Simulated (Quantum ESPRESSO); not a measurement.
# Magnetic state of BaMn2As2 from several starts, part 2 of 2

Aim: find out which collinear order of BaMn2As2 costs least.

Quantum ESPRESSO 7.5; PBEsol; plane waves with GBRV 1.5 PBEsol potentials, no spin-orbit coupling.

So far, absolute magnetization (μB): step 2 (run 1, typed as ferro ++) 8.22; step 3 (antiferromagnetic, Kohn–Sham states 34, start moments [0.0 …) 8.25.

### 4. Start 3: antiferro q=(0,1/2,0) +−+−

This order needs a doubled cell of 10 atoms. The wavevector q is in fractions of the reciprocal vectors of the crystal's primitive cell, as the cells of these inputs are built from it; moments change sign between cells as cos(2π q·R).

Contents of pw.in:

```
&CONTROL
  calculation = 'scf'
  prefix = 'pwscf'
  outdir = './tmp'
  pseudo_dir = './pseudo'
  disk_io = 'nowf'
/
&SYSTEM
  ibrav = 0
  celldm(1) = 8
  nat = 10
  ntyp = 4
  ecutwfc = 40
  ecutrho = 280
  nbnd = 64
  occupations = 'smearing'
  smearing = 'fd'
  degauss = 0.00734986
  nspin = 2
  starting_magnetization(1) = 0
  starting_magnetization(2) = 0.2333
  starting_magnetization(3) = -0.2333
  starting_magnetization(4) = 0
/
&ELECTRONS
  conv_thr = 2d-08
  electron_maxstep = 150
  mixing_beta = 0.3
/
ATOMIC_SPECIES
Ba    137.3270 ba_pbesol_v1.uspp.F.UPF
Mn1    54.9380 mn_pbesol_v1.5.uspp.F.UPF
Mn2    54.9380 mn_pbesol_v1.5.uspp.F.UPF
As     74.9216 as_pbesol_v1.uspp.F.UPF
CELL_PARAMETERS alat
  -0.5035741596993    0.5035741596993    1.5803981602362
   1.0071483193986   -1.0071483193986    3.1607963204723
   0.5035741596993    0.5035741596993   -1.5803981602362
ATOMIC_POSITIONS crystal
Ba      0.0000000000    0.0000000000    0.0000000000
Ba      0.0000000000    0.5000000000    0.0000000000
Mn1     0.7500000000    0.1250000000    0.5000000000
Mn2     0.7500000000    0.6250000000    0.5000000000
Mn1     0.2500000000    0.3750000000    0.5000000000
Mn2     0.2500000000    0.8750000000    0.5000000000
As      0.6380767200    0.3190383600    0.0000000000
As      0.6380767200    0.8190383600    0.0000000000
As      0.3619232800    0.1809616400    0.0000000000
As      0.3619232800    0.6809616400    0.0000000000
K_POINTS automatic
8 4 8 0 0 0
```

The run is started by

```bash
$ OMP_NUM_THREADS=1 mpirun -n 4 pw.x -nk 4 -in pw.in > pw.out
```

Output:

```text
     [... lines left out ...]
Program PWSCF v.7.5 starts
     [... lines left out ...]
     number of atoms/cell      =           10
     [... lines left out ...]
     number of electrons       =       100.00
     number of Kohn-Sham states=           64
     kinetic-energy cutoff     =      40.0000  Ry
     charge density cutoff     =     280.0000  Ry
     scf convergence threshold =      2.0E-08
     [... lines left out ...]
      4 Sym. Ops., with inversion, found ( 2 have fractional translation)
     [... lines left out ...]
     number of k points=    78  Fermi-Dirac smearing, width (Ry)=  0.0073
     [... lines left out ...]
     iteration # 15     ecut=    40.00 Ry     beta= 0.30
     [... lines left out ...]
     Magnetic moment per site  (integrated on atomic sphere of radius R)
     atom   1 (R=0.345)  charge=  8.0081  magn= -0.0000
     atom   2 (R=0.345)  charge=  8.0081  magn= -0.0000
     atom   3 (R=0.254)  charge= 13.2995  magn=  3.6770
     atom   4 (R=0.254)  charge= 13.2995  magn= -3.6770
     atom   5 (R=0.254)  charge= 13.2995  magn=  3.6770
     atom   6 (R=0.254)  charge= 13.2995  magn= -3.6770
     atom   7 (R=0.254)  charge=  3.0686  magn= -0.0057
     atom   8 (R=0.254)  charge=  3.0686  magn=  0.0057
     atom   9 (R=0.254)  charge=  3.0686  magn= -0.0057
     atom  10 (R=0.254)  charge=  3.0686  magn=  0.0057
     [... lines left out ...]
     the Fermi energy is     9.0782 ev
!    total energy              =   -1144.94323435 Ry
     estimated scf accuracy    <       0.00000001 Ry
     smearing contrib. (-TS)   =      -0.01213765 Ry
     [... lines left out ...]
     total magnetization       =    -0.00 Bohr mag/cell
     absolute magnetization    =    16.45 Bohr mag/cell
     convergence has been achieved in  15 iterations
```

It took 24 min on 4 MPI ranks of Arm Neoverse V1, shared host; peak memory 2.6 GiB.

Spin moment in the atom's sphere by atom:

| atom | spin moment in the atom's sphere (μB) |
| --- | --- |
| Ba1 | 0.00 |
| Ba2 | 0.00 |
| Mn3 | 3.68 |
| Mn4 | -3.68 |
| Mn5 | 3.68 |
| Mn6 | -3.68 |
| As7 | -0.01 |
| As8 | 0.01 |
| As9 | -0.01 |
| As10 | 0.01 |

Read from the output:

```
smearing term TS       : 0.1651 eV
magnetization          : 0 μB
absolute magnetization : 16.45 μB
final state            : antiferromagnetic
```

### 5. Start 4: no spin polarisation

Contents of pw.in:

```
&CONTROL
  calculation = 'scf'
  prefix = 'pwscf'
  outdir = './tmp'
  pseudo_dir = './pseudo'
  disk_io = 'nowf'
/
&SYSTEM
  ibrav = 0
  celldm(1) = 8
  nat = 5
  ntyp = 3
  ecutwfc = 40
  ecutrho = 280
  nbnd = 34
  occupations = 'smearing'
  smearing = 'fd'
  degauss = 0.00734986
/
&ELECTRONS
  conv_thr = 1d-08
  electron_maxstep = 150
  mixing_beta = 0.3
/
ATOMIC_SPECIES
Ba    137.3270 ba_pbesol_v1.uspp.F.UPF
Mn     54.9380 mn_pbesol_v1.5.uspp.F.UPF
As     74.9216 as_pbesol_v1.uspp.F.UPF
CELL_PARAMETERS alat
  -0.5035741596993    0.5035741596993    1.5803981602362
   0.5035741596993   -0.5035741596993    1.5803981602362
   0.5035741596993    0.5035741596993   -1.5803981602362
ATOMIC_POSITIONS crystal
Ba      0.0000000000    0.0000000000    0.0000000000
Mn      0.7500000000    0.2500000000    0.5000000000
Mn      0.2500000000    0.7500000000    0.5000000000
As      0.6380767200    0.6380767200    0.0000000000
As      0.3619232800    0.3619232800    0.0000000000
K_POINTS automatic
8 8 8 0 0 0
```

Output:

```text
     [... lines left out ...]
Program PWSCF v.7.5 starts
     [... lines left out ...]
     number of atoms/cell      =            5
     [... lines left out ...]
     number of electrons       =        50.00
     number of Kohn-Sham states=           34
     kinetic-energy cutoff     =      40.0000  Ry
     charge density cutoff     =     280.0000  Ry
     scf convergence threshold =      1.0E-08
     [... lines left out ...]
     16 Sym. Ops., with inversion, found
     [... lines left out ...]
     number of k points=    59  Fermi-Dirac smearing, width (Ry)=  0.0073
     [... lines left out ...]
     iteration # 13     ecut=    40.00 Ry     beta= 0.30
     [... lines left out ...]
     the Fermi energy is     8.7550 ev
!    total energy              =    -572.32233464 Ry
     estimated scf accuracy    <          8.2E-09 Ry
     smearing contrib. (-TS)   =      -0.02328527 Ry
     [... lines left out ...]
     convergence has been achieved in  13 iterations
```

Elapsed: 1.9 min, on 4 MPI ranks; peak memory 0.86 GiB; 7.5 min of CPU time.

Read from the output:

- smearing term TS: 0.3168 eV
- final state: non-magnetic (no spin polarisation)

### 6. The states side by side

An order is kept where moments of 0.15 μB or more survive with the typed signs; meshes match where a doubled cell samples the same k points as the first cell.

Orders:

| start | final state | typed order kept | energy over the lowest (meV a seeded atom) | largest site moment (μB) | net moment (μB a cell of the first run) | mesh matched | CPU time (s) |
| --- | --- | --- | --- | --- | --- | --- | --- |
| ferro ++ | ferromagnetic | yes | 349.1 | 3.626 | 7.85 | yes | 942.4 |
| antiferro +- | antiferromagnetic | yes | 0 | 3.693 | 0 | yes | 1009 |
| antiferro q=(0,1/2,0) +-+- | antiferromagnetic | yes | 162.2 | 3.677 | 0 | yes | 5646 |
| no spin polarisation | non-magnetic | - | 1178 | 0 | 0 | yes | 451.9 |

### 7. A Heisenberg model

E = −Σ J e·e over ordered pairs of unit vectors, so each pair counts twice. As many shells are taken as there are differences of energy, so the couplings are solved for and no residual tests the model; further shells are folded in, and shells whose pairs keep their relative signs in all orders cancel and are not probed. Couplings from the energies:

| pair | distance (Å) | neighbours an atom | J (meV) |
| --- | --- | --- | --- |
| Mn-Mn | 3.015 | 4 | -43.64 |
| Mn-Mn | 4.264 | 4 | -3.099 |

### 8. What came out

- lowest state found: antiferromagnetic (from antiferro +-)
- largest site moment: 3.69 μB
- next state with moments: antiferromagnetic, 162 meV a seeded atom higher
- state without moments: 1178 meV a seeded atom higher
- J of the weightiest shell (Mn-Mn, 3.02 Å; E = −Σ J e·e, ordered pairs): -43.6 meV

In words: The largest moment changes by 1.8 % between the kept orders, as for well localised moments. This is the lowest of 4 collinear or spinless starts, no proof of the ground state. A computed site moment is spin alone and hangs on the region that is counted: the program's spheres do not touch and miss the tail of the moment. Measured moments hold any orbital part as well, and belong to the order of the sample, which need not be the order of this run. Energies are free energies at an electronic temperature of 1160 K, which lowers moments and differences where the moments are itinerant.

Calculation against experiment:

```
        quantity  measured  in the sphere
moment (Mn) (μB)      3.88  3.69 (-4.8 %)
```

Measured values from arxiv:1512.07085 (2015).

How well it matches: The moment is off by -4.8 %. No cell relaxation is part of this session.

[Logs and program files are shortened in this print: banners, set-up blocks, solver, clock and traceback lines can be left out without a mark of their own.]

[Logs are printed without paths, hosts, clocks, repeated set-up lines and the standing remarks that a program may print on its own settings, such as how far it seeks lower states.]

[Hosts, paths, dates, database ids (printed as entryN), source tags and the programs' standing remarks are cut or masked in the printed files.]

[Where a cell is said to come from a database of computed structures, the database is the Materials Project.]
